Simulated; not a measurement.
# EuCuAs: which magnetic order is lowest, part 2 of 2

A self-consistent run ends on one state, which hangs on the start. Several orders of EuCuAs are therefore started and their energies compared.

Plane-wave spin-polarised DFT; first run at PBEsol with U = 6 eV on Eu f; each input names its own settings.

So far, largest site moment (μB): step 2 (start 1: ferro ++) 6.91; step 3 (start 2: antiferro +−) 6.92.

### Step 4. Run 3 (antiferro q=(0,1/2,0) +−+−)

Level of this step: PBEsol with U = 6 eV on Eu f; plane-wave spin-polarised DFT, collinear, default PAW files, self-consistent single point.

Wavevectors q are in fractions of the reciprocal vectors of the first cell as typed.

The cell is doubled to 12 atoms to hold this order.

Input file input.yaml:

```yaml
crystal:
  lattice:
    - [4.1987926088, 0.0, 0.0]
    - [-4.1987926088, 7.2725221288, 0.0]
    - [0.0, 0.0, 8.33399635]
  atoms:
    - { symbol: Eu, position: [0.0, 0.0, 0.5], spin: 7.0 }
    - { symbol: Eu, position: [0.0, 0.5, 0.5], spin: -7.0 }
    - { symbol: Eu, position: [0.0, 0.0, 0.0], spin: 7.0 }
    - { symbol: Eu, position: [0.0, 0.5, 0.0], spin: -7.0 }
    - { symbol: Cu, position: [0.66666667, 0.166666665, 0.25] }
    - { symbol: Cu, position: [0.66666667, 0.666666665, 0.25] }
    - { symbol: Cu, position: [0.33333333, 0.333333335, 0.75] }
    - { symbol: Cu, position: [0.33333333, 0.833333335, 0.75] }
    - { symbol: As, position: [0.33333333, 0.333333335, 0.25] }
    - { symbol: As, position: [0.33333333, 0.833333335, 0.25] }
    - { symbol: As, position: [0.66666667, 0.166666665, 0.75] }
    - { symbol: As, position: [0.66666667, 0.666666665, 0.75] }
magnetization:
  spin_polarized: true
kpoints:
  mp_grid: { grid: [10, 5, 4] }
hamiltonian:
  xc: pbesol
  hubbard:
    sites: [{ species: Eu, l: f, u_eff: 6.0 }]
    projectors: ortho-atomic
scf:
  occupations: { method: fermi_dirac, width: 0.1 }
checkpoint:
  write: ground.run
  compress: false
  write_wavefunctions: false
  write_every: 100000
```

On the command line:

```console
> dft run input.yaml --threads 4 --pin off --max-ram 15360MiB --backend cpu --events-out ev --progress --plain --runs-dir out
```

Numbers of over 12 decimals in the logs are rounded to 6 here.

The log of the run:

```text
[...]
Crystal: 12 atoms, lattice volume = 254.485 Å³
Basis set: ecut = 420 eV, 4925 PW (Γ)
Bands: 140, of which v1, the nominal top of the filled ones, is band 102 counted from 1 (101 counted from 0)
Symmetry: 8 space group operations
[...]
k-points: 54 of 200
[...]
Free energy (F): -80273.732851 eV
[...]
Internal energy: -80273.679939 eV  (E = F + TS)
E sigma→0 (E₀):  -80273.706395 eV
Entropy (-TS):   -0.052912 eV (-4.409 meV/atom)
Fermi energy:    12.729466 eV
[...]
Occupation matrices written to <dir>
[key lines of the parts left out:]
SCF converged after 20 iterations (10 of them in the search for the orbital order of the open f shells)
Magnetization: -0.0000 μB (102.0000 up, 102.0000 down)
```

Run time: 5.5 min. Hardware: 4 threads of Arm Neoverse V1, shared host; peak memory 3.2 GiB; 22 min of CPU time.

Site moment by atom:

```tsv
atom	site moment (μB)
Eu1	6.91
Eu2	-6.91
Eu3	6.91
Eu4	-6.91
Cu5	0.00
Cu6	0.00
Cu7	0.00
Cu8	0.00
As9	0.01
As10	-0.01
As11	-0.01
As12	0.01
```

The run ends antiferromagnetic, with moments up to 6.91 μB, 1.85 meV an atom above the first run in free energy.

### Step 5. Order 4, typed as antiferro q=(0,1/2,1/2) +−+−

This order needs a doubled cell of 12 atoms.

This run holds the same structure in another cell (c 8.334 → 9.332 Å, α 90.0 → 63.3°, β 90.0 → 103.0°).

input.yaml, the sections that differ from step 4:

```yaml
crystal:
  lattice:
    - [4.1987926088, 0.0, 0.0]
    - [-4.1987926088, 7.2725221288, 0.0]
    - [-2.0993963044, 3.6362610644, 8.33399635]
  atoms:
    - { symbol: Eu, position: [0.0, 0.75, 0.5], spin: 7.0 }
    - { symbol: Eu, position: [0.0, 0.25, 0.5], spin: -7.0 }
    - { symbol: Eu, position: [0.0, 0.0, 0.0], spin: 7.0 }
    - { symbol: Eu, position: [0.0, 0.5, 0.0], spin: -7.0 }
    - { symbol: Cu, position: [0.66666667, 0.041666665, 0.25] }
    - { symbol: Cu, position: [0.66666667, 0.541666665, 0.25] }
    - { symbol: Cu, position: [0.33333333, 0.958333335, 0.75] }
    - { symbol: Cu, position: [0.33333333, 0.458333335, 0.75] }
    - { symbol: As, position: [0.33333333, 0.208333335, 0.25] }
    - { symbol: As, position: [0.33333333, 0.708333335, 0.25] }
    - { symbol: As, position: [0.66666667, 0.791666665, 0.75] }
    - { symbol: As, position: [0.66666667, 0.291666665, 0.75] }
kpoints:
  mp_grid: { grid: [9, 9, 9] }
# magnetization, hamiltonian, scf, checkpoint: as in step 4
```

The log of the run:

```text
Engine: dft, aarch64-unknown-linux-gnu
Pseudopotentials: kind: paw
Pseudopotential: Eu, paw, valence charge 17, recommended cutoff 420 eV (normal), Eu.paw
Pseudopotential: Cu, paw, valence charge 19, recommended cutoff 420 eV (normal), Cu.paw
Pseudopotential: As, paw, valence charge 15, recommended cutoff 420 eV (normal), As.paw
Functional definition: PBEsol
  exchange = pbesol_x
  correlation = pbesol_c
Crystal: 12 atoms, lattice volume = 254.485 Å³
Basis set: ecut = 420 eV, 4937 PW (Γ)
[...]
SCF iter  10: F=—  HF=-80273.729251 eV  |F-HF|=—  |Δ(HF+E_count)|=   2.32e-3  Δρ=4.32e-4 (↑4.32e-4 ↓3.91e-4)  dr2=9.40e-4  dr2_m=1.64e-4  M=-0.000 μB ∫|m|=28.448 μB  β_m=0.64  ethr=1.48e-6  ⟨swp⟩=2.0  Hψ=57585  notcnv=0
SCF iter  11: F=—  HF=-80273.729583 eV  |F-HF|=—  |Δ(HF+E_count)|=   3.32e-4  Δρ=3.27e-4 (↑3.10e-4 ↓3.27e-4)  dr2=5.86e-4  dr2_m=9.21e-5  M=0.000 μB ∫|m|=28.447 μB  β_m=0.51  ethr=4.61e-7  ⟨swp⟩=2.0  Hψ=57311  notcnv=0
Initial density: handed on by an earlier stage of this run
```

Wall time 9.4 min (4 threads); peak memory 7.2 GiB.

Residual by cycle:

cycle, log10 residual and a bar from the least value:
```
        1        1.6 ##############################
        2        0.6 ########################
        3        0.5 #######################
        4        0.1 #####################
        5       -0.9 ###############
        6       -1.4 ###########
        7       -1.7 #########
        8       -1.6 ##########
        9       -2.5 ####
       10       -3.0 #
       11       -3.2
```

The run was cut off at its time limit.

After 11 cycles the residual stands at 5.9e-4.

### Step 6. Run 5 (antiferro q=(0,1/2,0) +−−+)

A self-consistent run from these starting moments shows which magnetic state they lead to.

This order needs a doubled cell of 12 atoms.

input.yaml, the sections that differ from step 5:

```yaml
crystal:
  lattice:
    - [4.1987926088, 0.0, 0.0]
    - [-4.1987926088, 7.2725221288, 0.0]
    - [0.0, 0.0, 8.33399635]
  atoms:
    - { symbol: Eu, position: [0.0, 0.0, 0.5], spin: 7.0 }
    - { symbol: Eu, position: [0.0, 0.5, 0.5], spin: -7.0 }
    - { symbol: Eu, position: [0.0, 0.0, 0.0], spin: -7.0 }
    - { symbol: Eu, position: [0.0, 0.5, 0.0], spin: 7.0 }
    - { symbol: Cu, position: [0.66666667, 0.166666665, 0.25] }
    - { symbol: Cu, position: [0.66666667, 0.666666665, 0.25] }
    - { symbol: Cu, position: [0.33333333, 0.333333335, 0.75] }
    - { symbol: Cu, position: [0.33333333, 0.833333335, 0.75] }
    - { symbol: As, position: [0.33333333, 0.333333335, 0.25] }
    - { symbol: As, position: [0.33333333, 0.833333335, 0.25] }
    - { symbol: As, position: [0.66666667, 0.166666665, 0.75] }
    - { symbol: As, position: [0.66666667, 0.666666665, 0.75] }
kpoints:
  mp_grid: { grid: [10, 5, 4] }
# magnetization, hamiltonian, scf, checkpoint: as in step 5
```

The log of the run:

```text
[...]
Crystal: 12 atoms, lattice volume = 254.485 Å³
Basis set: ecut = 420 eV, 4925 PW (Γ)
Bands: 140, of which v1, the nominal top of the filled ones, is band 102 counted from 1 (101 counted from 0)
Symmetry: 8 space group operations
[...]
k-points: 54 of 200
[...]
Free energy (F): -80273.729398 eV
[...]
Internal energy: -80273.676845 eV  (E = F + TS)
E sigma→0 (E₀):  -80273.703122 eV
Entropy (-TS):   -0.052553 eV (-4.379 meV/atom)
Fermi energy:    12.729335 eV
[...]
Occupation matrices written to <dir>
[key lines of the parts left out:]
SCF converged after 19 iterations (10 of them in the search for the orbital order of the open f shells)
Magnetization: -0.0000 μB (102.0000 up, 102.0000 down)
```

Run time: 5.3 min. Hardware: 4 threads; peak memory 3.2 GiB; 21 min of CPU time.

The run ends antiferromagnetic, with moments up to 6.91 μB, 2.13 meV an atom above the first run in free energy.

### Step 7. Order 6, typed as antiferro q=(0,0,1/2) +−+−

This order needs a doubled cell of 12 atoms.

This run holds the same structure in another cell (b 8.398 → 4.199 Å, c 8.334 → 16.668 Å).

input.yaml, the sections that differ from step 6:

```yaml
crystal:
  lattice:
    - [4.1987926088, 0.0, 0.0]
    - [-2.0993963044, 3.6362610644, 0.0]
    - [0.0, 0.0, 16.6679927]
  atoms:
    - { symbol: Eu, position: [0.0, 0.0, 0.25], spin: 7.0 }
    - { symbol: Eu, position: [0.0, 0.0, 0.75], spin: -7.0 }
    - { symbol: Eu, position: [0.0, 0.0, 0.0], spin: 7.0 }
    - { symbol: Eu, position: [0.0, 0.0, 0.5], spin: -7.0 }
    - { symbol: Cu, position: [0.66666667, 0.33333333, 0.125] }
    - { symbol: Cu, position: [0.66666667, 0.33333333, 0.625] }
    - { symbol: Cu, position: [0.33333333, 0.66666667, 0.375] }
    - { symbol: Cu, position: [0.33333333, 0.66666667, 0.875] }
    - { symbol: As, position: [0.33333333, 0.66666667, 0.125] }
    - { symbol: As, position: [0.33333333, 0.66666667, 0.625] }
    - { symbol: As, position: [0.66666667, 0.33333333, 0.375] }
    - { symbol: As, position: [0.66666667, 0.33333333, 0.875] }
kpoints:
  mp_grid: { grid: [10, 10, 2] }
# magnetization, hamiltonian, scf, checkpoint: as in step 6
```

The log of the run:

```text
[...]
Crystal: 12 atoms, lattice volume = 254.485 Å³
Basis set: ecut = 420 eV, 4909 PW (Γ)
Bands: 140, of which v1, the nominal top of the filled ones, is band 102 counted from 1 (101 counted from 0)
Symmetry: 12 space group operations
[...]
k-points: 28 of 200 (time reversal used)
[...]
Free energy (F): -80273.748374 eV
[...]
Internal energy: -80273.693356 eV  (E = F + TS)
E sigma→0 (E₀):  -80273.720865 eV
Entropy (-TS):   -0.055017 eV (-4.585 meV/atom)
Fermi energy:    12.695572 eV
[...]
Occupation matrices written to <dir>
[key lines of the parts left out:]
SCF converged after 23 iterations (11 of them in the search for the orbital order of the open f shells)
Magnetization: -0.0000 μB (102.0000 up, 102.0000 down)
```

Run time: 3.9 min. Hardware: 4 threads; peak memory 2.3 GiB; 15 min of CPU time.

The run ends antiferromagnetic, with moments up to 6.91 μB, 0.552 meV an atom above the first run in free energy.

### Step 8. Ranking

Lowest of the starts tried; no proof of the ground state. Ranking, by row:

```tsv
typed order	final state	order kept	energy over the lowest (meV an atom)	energy (meV a magnetic atom)	largest moment (μB)	net moment (μB a cell)	atoms
ferro ++	ferromagnetic	yes	0	0	6.91	14.05	6
antiferro q=(0,0,1/2) +-+-	antiferromagnetic	yes	0.552	1.657	6.914	0	12
antiferro +-	antiferromagnetic	yes	1.124	3.373	6.916	0	6
antiferro q=(0,1/2,0) +-+-	antiferromagnetic	yes	1.846	5.538	6.909	0	12
antiferro q=(0,1/2,0) +--+	antiferromagnetic	yes	2.134	6.401	6.907	0	12
```

### Step 9. Do the couplings give these energies?

Couplings from a run on the lowest state (constrained moments), for some of the shells:

```tsv
pair	distance (Å)	mean J (meV)	range within the shell (meV)
Eu–Eu	4.17	0.351	0
Eu–Eu	4.20	0.528	0
Eu–Eu	5.92	0.0101	0
Eu–Eu	7.27	-0.0151	0
Eu–Eu	8.33	0.0206	0
Eu–Eu	8.38	0.0608	0
Eu–Eu	8.40	0.0376	0
Eu–Eu	9.33	0.00241	0
```

With E = −Σ J e·e over ordered pairs, summed pair by pair out to 11.83 Å, the orders cost (meV a magnetic atom):

```tsv
typed order	self-consistent	from the couplings
ferro ++	0.0	0.0
antiferro q=(0,0,1/2) +-+-	1.7	1.6
antiferro +-	3.4	3.2
antiferro q=(0,1/2,0) +-+-	5.5	5.3
antiferro q=(0,1/2,0) +--+	6.4	6.3
```

### Step 10. What came out

```json
{
 "lowest state found": "ferromagnetic (typed ferro ++)",
 "largest site moment in that state": "6.91 μB",
 "net moment a cell in that state": "14.1 μB",
 "next state": "antiferromagnetic, 1.66 meV a magnetic atom higher"
}
```

**Reading.** Of the runs that finished, the ferromagnetic state from the start «ferro ++» lies lowest, with moments up to 6.91 μB, 1.7 meV a magnetic atom below the next, an antiferromagnetic state. The two lowest states lie so close that the mesh, the functional or spin–orbit coupling could swap them. The moments on Eu change by no more than 1 % between the orders, so they keep their size. The couplings rank the orders as the self-consistent runs do; the largest miss is 0.247 meV, on an order at 5.54 meV. Not in the ranking, since the run did not finish: «antiferro q=(0,1/2,1/2) +−+−».

What this leaves open: Only free energies at a smearing of 0.1 eV are compared; with states at the Fermi level the differences shift at zero width. Only the starts of this study were tried; further patterns, canted and longer-period orders are not in the ranking. Computed site moments are spin alone, inside a sphere; measured ones hold the orbital part as well. The cell is a computed entry of a database, at its computed volume; whether it is the phase that this substance takes at low temperature was not checked, so the results belong to this structure alone. The 4f shell is half filled, so it carries no orbital moment to first order.

Computed beside measured:

| quantity | measured | PBEsol with U = 6 eV on Eu f |
| --- | --- | --- |
| moment (Eu) (μB) | 6.95 | 6.91 (-0.6 %) |

Measured values from pmc:10273232 (2023).

How well it matches: The moment is off by -0.6 %. No cell relaxation is part of this session.

[Logs and program files are shortened in this print: banners, set-up blocks, solver, clock and traceback lines can be left out without a mark of their own.]

[Logs are printed without paths, hosts, clocks, repeated set-up lines and the standing remarks that a program may print on its own settings, such as how far it seeks lower states.]

[Hosts, paths, dates, database ids (printed as entryN), source tags and the programs' standing remarks are cut or masked in the printed files.]

[Where a cell is said to come from a database of computed structures, the database is the Materials Project.]
